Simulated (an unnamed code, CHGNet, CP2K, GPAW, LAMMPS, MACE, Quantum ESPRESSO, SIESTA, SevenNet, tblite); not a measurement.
## Codes compared on glassy 69SiO2-19Al2O3-6SrO-6Li2O (mol %) (106 atoms)

Wanted: errors of other methods on glassy 69SiO2-19Al2O3-6SrO-6Li2O (mol %) (106 atoms). A plane-wave run serves as the reference.

Method: Kohn-Sham DFT, PBE, PAW, plane waves, in the unnamed code.

### 1. Set-up

The cell holds 106 atoms: 22 Si, 12 Al, 2 Sr, 4 Li and 66 O. Cell: a = 10.593 Å, b = 10.593 Å, c = 10.593 Å, α = 90.0°, β = 90.0°, γ = 90.0°. 106 atoms (22 Si, 12 Al, 2 Sr, 4 Li, 66 O) placed at random at 3.07 g/cm³, melted at 4000 K for 10 ps at fixed volume with the Morse and Coulomb pair potential with partial charges (Pedone, Malavasi, Menziani, Cormack and Segre, J. Phys. Chem. B 110, 11780 (2006)). Quenched from 4000 K to 300 K at 50 K/ps and fixed volume, held 5 ps.

### 2. The reference run

The PAW files are the set soft_2.

Input file input.yaml:

```yaml
crystal:
  lattice:
    - [10.5932, 0.0, 0.0]
    - [0.0, 10.5932, 0.0]
    - [0.0, 0.0, 10.5932]
  atoms:
    - { symbol: Si, position: [0.74727, 0.68179, 0.16106] }
    - { symbol: Si, position: [0.13317, 0.38035, 0.42581] }
    - { symbol: Si, position: [0.36192, 0.91756, 0.71849] }
    - { symbol: Si, position: [0.75252, 0.97896, 0.52865] }
    [... 96 atom lines left out ...]
    - { symbol: O, position: [0.77129, 0.36403, 0.58091] }
    - { symbol: O, position: [0.62073, 0.02691, 0.21738] }
    - { symbol: O, position: [0.49852, 0.23702, 0.18638] }
    - { symbol: O, position: [0.69879, 0.64088, 0.30104] }
    - { symbol: O, position: [0.38515, 0.6048, 0.59984] }
    - { symbol: O, position: [0.36551, 0.58114, 0.90232] }
kpoints:
  mp_grid: { grid: [1, 1, 1] }
hamiltonian:
  xc: pbe
scf:
  occupations: { method: fermi_dirac, width: 0.05 }
output:
  forces: true
  eigenvalues: true
  populations: true
  stress: true
```

Started as:

```
$ dft run input.yaml --threads 8 --pin off --max-ram 15872MiB --backend cpu --events-out ev --progress --plain --runs-dir out
```

Numbers of over 12 decimals in the logs are rounded to 6 here.

The log of the run:

```text
[...]
Pseudopotentials: kind: paw
Pseudopotential: Si, paw, valence charge 4, recommended cutoff 420 eV (normal), Si.paw
Pseudopotential: Al, paw, valence charge 3, recommended cutoff 420 eV (normal), Al.paw
Pseudopotential: Sr, paw, valence charge 10, recommended cutoff 420 eV (normal), Sr.paw
Pseudopotential: Li, paw, valence charge 3, recommended cutoff 420 eV (normal), Li.paw
Pseudopotential: O, paw, valence charge 6, recommended cutoff 420 eV (normal), O.paw
[... 5 lines on functional and potentials left out ...]
Crystal: 106 atoms, lattice volume = 1188.725 Å³
Basis set: ecut = 420 eV, 23127 PW (Γ), exchange–correlation on 144×144×144 points (8 copies of the dense FFT grid, shifted against one another)
Bands: 382, of which v1, the nominal top of the filled ones, is band 276 counted from 1 (275 counted from 0)
Symmetry: 1 space group operations
Space group: P1 (ITA 1), of the structure as read, at distance tolerance 1.1e-4 Å
k-points: 1
[... 11 lines on functional and potentials left out ...]
Initial density: superposition of atomic densities (neutral atoms: chi_scale 0, normalization atom), corrected by the library's trained network
Initial wavefunctions: pseudopotential atomic-orbital guess
[...]
SCF iter   1: F=—  HF=-65909.762725 eV  |F-HF|=—  |Δ(HF+E_count)|=         —  Δρ=2.57e-3  dr2=9.42e-2  ethr=1.77e-3  ⟨swp⟩=7.0  Hψ=1962  notcnv=0  defer=37
preconditioner: auto → Resta (q_TF=auto, 2.401 Å⁻¹)  ε∞=3.4  [insulator: Δε(μ)=3.447 eV  Ē_g=16.086 eV  σ=0.050 eV  W_gap=1.00  n_scr=256 (ndim 8)  ℏωp=25.0 eV  f_vac=0.048  D(μ)=0.00/eV (n_scr^D=0)  ε∞_Penn≈3.4]
[...]
SCF iter   8: F=—  HF=-65909.765501 eV  |F-HF|=—  |Δ(HF+E_count)|=   1.06e-6  Δρ=6.40e-6  dr2=3.83e-7  ethr=1.99e-10  ⟨swp⟩=2.0  Hψ=551  notcnv=0  defer=101
SCF iter   9: F=-65909.765501 eV  HF=-65909.765501 eV  |F-HF|=1.51e-8  |Δ(HF+E_count)|=   2.02e-8  Δρ=1.37e-6  dr2=2.22e-8  ethr=1.81e-11  ⟨swp⟩=13.0  Hψ=2273  notcnv=0
SCF 1 converged in 9 iterations: F = -65909.765501 eV  dr2 = 2.22e-8
[...]
SCF converged after 9 iterations
Free energy (F): -65909.765501 eV
Harris-Foulkes:  -65909.765501 eV  (|F-HF|=1.51e-8)
Internal energy: -65909.765501 eV  (E = F + TS)
E sigma→0 (E₀):  -65909.765501 eV
Fermi energy:    7.285526 eV
--- Per-component energies (eV) ---
[...]
Σ components = -65909.765501   (vs F -65909.765501, Δ=0.00e0)
--- Forces (eV/Å), atoms counted from 1 ---
  atom   1  Si     0.50566505     1.14779209    -0.81991145
  atom   2  Si     2.68640251     1.15395155     0.33303678
  atom   3  Si     0.69078057     0.94277401     1.17954666
  atom   4  Si     2.40477107     1.01292865    -2.11903543
[...]
atom 106  O     -0.56014964    -1.49213466     0.64967808
  max |Σ_I F_I| component: 1.24e-4 eV/Å
--- Stress (GPa, compression-positive) ---
        5.695628       2.118215       2.214359
        2.118210       8.896215      -2.155478
        2.214359      -2.155477       5.668549
  P = ⅓ Tr σ = 6.7535 GPa (67.535 kbar)
--- Band table (eV) ---
  k-point 0: bands = ["-39.3190", "-38.6929", "-38.6190", "-37.9809", [... 366 levels ...], "15.8263", "15.8446", "15.8847", "15.9212", "15.9616", "16.0822", "16.0911", "16.1438", "16.1637", "16.2369", "16.2491", "16.2795"]
--- Löwdin populations: 106 sites ---
  site symbol       q [e]
     0     Si      2.2350
     1     Si      2.2924
     2     Si      2.2384
[...]
105      O      6.7740
  spilling = 0.011836 (of n_electrons = 552.000000)
```

The job ended after 11 s (8 threads of Arm Neoverse V1, shared host; peak memory 1.6 GiB).

Reading the cycles: dr2 is the Hartree energy of the density residual (eV), the measure of convergence; HF is the Harris–Foulkes estimate of the energy, which meets the free energy F at convergence.

Read from the output:

```
free energy                                      : -65909.7655 eV
free energy per atom                             : -621.7902 eV/atom
SCF cycles                                       : 9
pressure                                         : 6.753 GPa
r.m.s. force component                           : 1.347 eV/Å
longest force                                    : 5.677 eV/Å
Fermi energy                                     : 7.286 eV
gap (highest filled to lowest empty level) : 3.279 eV
spilling of the projection                       : 0.01184
```

Length of the force by element:

```csv
element,coordination,atoms,mean length of the force (eV/Å),spread,least,most
Al,all,12,1.98,0.476,1.26,3.05
Li,all,4,0.740,0.215,0.447,1.01
O,all,66,1.86,0.909,0.224,4.71
Si,all,22,3.04,1.28,1.08,5.68
Sr,all,2,1.30,0.061,1.23,1.36
```

Löwdin charges by element (they lack the spilled electrons, 0.062 e an atom on average):

```
element  coordination  atoms  mean charge (e)  spread   least    most
     Al           all     12             1.31  0.0279    1.27    1.37
     Li           all      4            0.827  0.0056   0.820   0.835
      O           all     66           -0.825  0.0411  -0.932  -0.753
     Si           all     22             1.74   0.034    1.64    1.79
     Sr           all      2             1.88  0.0011    1.88    1.88
```

The levels nearest the highest filled one (over half full), pooled over k-points and spins:

| level less the highest filled one (eV) | occupation |
| --- | --- |
| -0.640 | 2 |
| -0.474 | 2 |
| -0.42 | 2 |
| -0.412 | 2 |
| -0.0282 | 2 |
| 0 | 2 |
| 3.28 | 0 |
| 4.35 | 0 |
| 4.58 | 0 |
| 4.67 | 0 |
| 4.83 | 0 |
| 5.17 | 0 |

The run ends at a pressure of 6.75 GPa, with forces up to 5.7 eV/Å.

### 3. The other programs

The programs:
- CHGNet: machine-learned potential, published weights.
- CP2K 2026.2: Gaussian basis with GTH pseudopotentials and a plane-wave density; labels give functional, basis (MOLOPT sets; SR short-range, UZH the newer set with its own potentials), grid cutoff/relative cutoff and solver (OT: orbital transformation; TRS4, TC2, SIGN: linear-scaling purification with its sparsity filter), or its built-in tight binding.
- GPAW 26.7.0: PAW with atomic orbitals (LCAO), plane waves or a real-space grid of spacing h.
- MACE: machine-learned potential, published weights.
- Quantum ESPRESSO 7.5: plane waves; labels (QE) give functional, pseudopotential set and cutoffs of waves/density.
- SIESTA 5.4.2: numerical atomic orbitals, whose automatically made sets are far from complete, with PseudoDojo norm-conserving potentials that we converted to its format (checked against plane waves on the same files for H, C, O, Si, Ge and Ca alone); labels give functional, basis size, energy shift and mesh cutoff.
- SevenNet: machine-learned potential, published weights.
- tblite 0.8.0: extended tight binding, driven from Python.

All use the same cell and atoms; the electronic-structure runs use the same k-mesh, and an electronic temperature of 580 K (0.05 eV) where levels are smeared.

Differences are against the plane-wave reference, forces as r.m.s. over components; share is that over the reference's r.m.s. force, slope the least-squares factor from reference forces to these. Total energies of different programs have different zeros and aren't compared.

```csv
run,"Δ force, r.m.s. (meV/Å)",share (%),slope,Δ pressure (GPa),Δ gap (eV),cores,CPU time,memory (GiB)
reference,-,-,-,-,-,8,78 s,1.6
CHGNet 0.3.0 potential,143,10.6,0.996,-0.320,-,1,-,-
"CP2K PBE, DZVP-MOLOPT-SR, 1120/50 Ry, OT DIIS",84.8,6.29,1.010,0.0241,-0.121,4,-,-
"CP2K PBE, DZVP-MOLOPT-SR, 280/50 Ry, OT DIIS (coarse)",145,10.8,1.006,0.309,-0.119,2,-,-
"CP2K PBE, DZVP-MOLOPT-SR, 800/50 Ry, OT DIIS",85.1,6.32,1.011,0.0236,-0.121,4,-,-
"CP2K PBE, SZV-MOLOPT-SR, 800/50 Ry, OT DIIS (coarse)",1062,78.8,1.370,23.8,-0.933,2,-,-
"CP2K PBE, SZV-MOLOPT-SR, 800/50 Ry, TRS4 filter 1e-03, SCF 1e-04 (coarse)",1080,80.2,1.357,25.5,-,2,-,-
"CP2K PBE, SZV-MOLOPT-SR, 800/50 Ry, TRS4 filter 1e-05, SCF 1e-06 (coarse)",1069,79.3,1.374,23.9,-,2,-,-
"CP2K PBE, SZV-MOLOPT-SR, 800/50 Ry, TRS4 filter 1e-06, SCF 1e-06 (coarse)",1069,79.3,1.374,23.9,-,2,-,-
"GPAW PBE, LCAO dzp, h 0.18 Å",340,25.2,1.152,-,-0.185,2,-,-
"GPAW PBE, LCAO sz(dzp), h 0.18 Å (coarse)",1076,79.8,1.320,-,-0.815,1,-,-
"GPAW PBE, grid h 0.2 Å",150,11.1,1.072,-,0.0502,2,-,-
MACE MP-0b2 small potential,100,7.46,0.984,-0.0013,-,1,-,-
"QE PBE, gbrv-1.5, 40/200 Ry",24.6,1.83,1.007,0.493,0.0262,2,-,-
"QE PBE, sssp-1.3.0-efficiency, 60/480 Ry",37.6,2.79,1.018,0.333,0.0115,4,-,-
"SIESTA PBE, DZP, shift 0.01 Ry, mesh 500 Ry",328,24.3,1.119,4.39,-0.136,4,-,-
"SIESTA PBE, SZ, shift 0.01 Ry, mesh 500 Ry (coarse)",1144,84.9,1.383,19.6,-0.901,1,-,-
"SIESTA PBE, SZ, shift 0.02 Ry, mesh 500 Ry (coarse)",1019,75.6,1.361,10.5,-0.978,1,-,-
"SIESTA PBE, SZ, shift 0.02 Ry, mesh 500 Ry, orbital minimisation (coarse)",1019,75.6,1.361,10.5,-,2,-,-
"SIESTA PBE, SZP, shift 0.01 Ry, mesh 500 Ry (coarse)",622,46.2,1.284,9.09,-0.117,2,-,-
SevenNet 0 potential,77.7,5.76,1.004,-0.293,-,1,-,-
tblite GFN1-xTB,737,54.7,0.887,-10.5,-,1,-,-
```

Rows marked coarse were listed beforehand as settings not expected to be converged; some can still land near the reference.

CPU time is summed over cores on a shared host, where runs went side by side, so it is rough.

Runs without a result: CP2K GFN1-xTB, OT DIIS (not converged).

Mean charges by element (e), by run and scheme:

```
                                          run     scheme     Si     Al     Sr     Li      O
                                    reference     Löwdin  +1.74  +1.31  +1.88  +0.83  -0.83
CP2K PBE, DZVP-MOLOPT-SR, 1120/50 Ry, OT DIIS   Mulliken  +0.79  +1.20  +1.27  +0.70  -0.56
CP2K PBE, DZVP-MOLOPT-SR, 1120/50 Ry, OT DIIS  Hirshfeld  +0.53  +0.50  +0.53  +0.21  -0.30
 CP2K PBE, DZVP-MOLOPT-SR, 800/50 Ry, OT DIIS   Mulliken  +0.79  +1.20  +1.27  +0.70  -0.56
 CP2K PBE, DZVP-MOLOPT-SR, 800/50 Ry, OT DIIS  Hirshfeld  +0.53  +0.50  +0.53  +0.21  -0.30
  SIESTA PBE, DZP, shift 0.01 Ry, mesh 500 Ry  Hirshfeld  +0.43  +0.39  +0.48  +0.08  -0.23
                              tblite GFN1-xTB   Mulliken  +0.94  +1.12  -0.22  +1.06  -0.58
```

The reference's Löwdin charges lack the electrons that the projection spills, 0.062 e an atom on average.

Within one program, basis, potentials and functional, energies share a zero. Each run against its twin at the usual cutoff or grid and solver:

| run | twin | Δ energy (meV/atom) | Δ force, r.m.s. (meV/Å) |
| --- | --- | --- | --- |
| CP2K PBE, DZVP-MOLOPT-SR, 1120/50 Ry, OT DIIS | DZVP-MOLOPT-SR, 800/50 Ry, OT DIIS | -0.007 | 5.24 |
| CP2K PBE, DZVP-MOLOPT-SR, 280/50 Ry, OT DIIS | DZVP-MOLOPT-SR, 800/50 Ry, OT DIIS | -5.36 | 118 |
| CP2K PBE, SZV-MOLOPT-SR, 800/50 Ry, TRS4 filter 1e-03, SCF 1e-04 | SZV-MOLOPT-SR, 800/50 Ry, OT DIIS | 62.5 | 90.3 |
| CP2K PBE, SZV-MOLOPT-SR, 800/50 Ry, TRS4 filter 1e-05, SCF 1e-06 | SZV-MOLOPT-SR, 800/50 Ry, OT DIIS | 0.0634 | 10.3 |
| CP2K PBE, SZV-MOLOPT-SR, 800/50 Ry, TRS4 filter 1e-06, SCF 1e-06 | SZV-MOLOPT-SR, 800/50 Ry, OT DIIS | 0.0538 | 10.3 |
| SIESTA PBE, SZ, shift 0.02 Ry, mesh 500 Ry, orbital minimisation | SZ, shift 0.02 Ry, mesh 500 Ry | 0 | 0.117 |

### 4. Outcome

| Property | Result |
| --- | --- |
| reference r.m.s. force component | 1.35 eV/Å |
| nearest in forces | QE PBE, gbrv-1.5, 40/200 Ry, 1.8 % |
| farthest in forces | SIESTA PBE, SZ, shift 0.01 Ry, mesh 500 Ry (coarse), 85 % |

What this shows: PBE on plane waves or a grid with other potentials, cutoffs or grids, coarse settings apart, differs from the reference by 1.8 % (QE PBE, gbrv-1.5, 40/200 Ry) to 11 % (GPAW PBE, grid h 0.2 Å) of the r.m.s. force; this holds the reference's own error, so differences of a few per cent don't tell which side is nearer the exact PBE result (QE's 40 Ry are 544 eV, against the reference's 420 eV). GPAW PBE, grid h 0.2 Å stands apart from the other plane-wave or grid runs, so its own grid or potentials are the likelier cause. The PBE runs in local orbitals, coarse settings apart, differ by 6.3 % (CP2K PBE, DZVP-MOLOPT-SR, 1120/50 Ry, OT DIIS) to 25 % (GPAW PBE, LCAO dzp, h 0.18 Å); basis, grid and potentials can all enter. Tight binding differs by 55 % (tblite GFN1-xTB); it is another model, with fitted parameters of its own, and the xTB methods hold dispersion. Machine-learned potentials differ by 5.8 % (SevenNet 0 potential) to 11 % (CHGNet 0.3.0 potential); they were trained on other programs' data. tblite GFN1-xTB needed 75 SCF steps. Runs with settings chosen to be coarse differ by 11 % (CP2K PBE, DZVP-MOLOPT-SR, 280/50 Ry, OT DIIS) to 85 % (SIESTA PBE, SZ, shift 0.01 Ry, mesh 500 Ry), their programs' other errors included. tblite GFN1-xTB: its pressure misses by -10.5 GPa. SIESTA PBE, SZP, shift 0.01 Ry, mesh 500 Ry stiffens the forces by a factor of 1.28 while following their directions (correlation 0.962). At the same functional, gaps differ from the reference's 3.28 eV by between -0.98 and +0.05 eV. In pressure, CP2K PBE, SZV-MOLOPT-SR, 800/50 Ry, TRS4 filter 1e-03, SCF 1e-04 misses by +25.5 GPa, at the same functional. Charges hang on model, scheme and program or settings: among these rows the mean for Sr runs from -0.22 to +1.88 e, even in sign. With TRS4, tightening the sparsity filter from 1e-03 to 1e-06, and the SCF threshold with it, takes the force difference from the cubic solver from 90 to 10 meV/Å. In the reference: filled and empty levels are parted by 3.28 eV (at Γ alone); a semilocal functional tends to put such gaps too low. In a disordered cell it changes from sample to sample, and tail or defect levels can set it. In the reference: mean Löwdin charges: Al +1.31, Li +0.83, O -0.83, Si +1.74, Sr +1.88 e (they miss 1.2 % of the electrons, so they add up to more than the cell's charge). Periodic xTB results under one method name differ between programs and library versions. The potentials hold different valence shells: 552 electrons in the reference, 544 in GPAW; this bears on differences. Machine-learned potentials mimic data converged in k, so the reference's own k-point error enters their differences. The quench rate of 50 K/ps is many orders above laboratory rates, so the cell is likely richer in defects and strain than a real sample. The network of bonds at the start is that of the classical potential that made the cell, and needn't be the one that DFT or experiment would give. The reference's stress is far from hydrostatic: its diagonal is 5.7, 8.9, 5.7 GPa, compression counted positive. The electronic-structure runs sample only Γ, in a cell whose shortest periodic width is 11 Å.

[Also dropped from logs without a mark: logging warnings of Python, and SIESTA's first energy breakdown and zero terms.]

[Logs are printed without paths, hosts, clocks, repeated set-up lines and the standing remarks that a program may print on its own settings, such as how far it seeks lower states.]

[Hosts, paths, dates, database ids (printed as entryN), source tags and the programs' standing remarks are cut or masked in the printed files.]
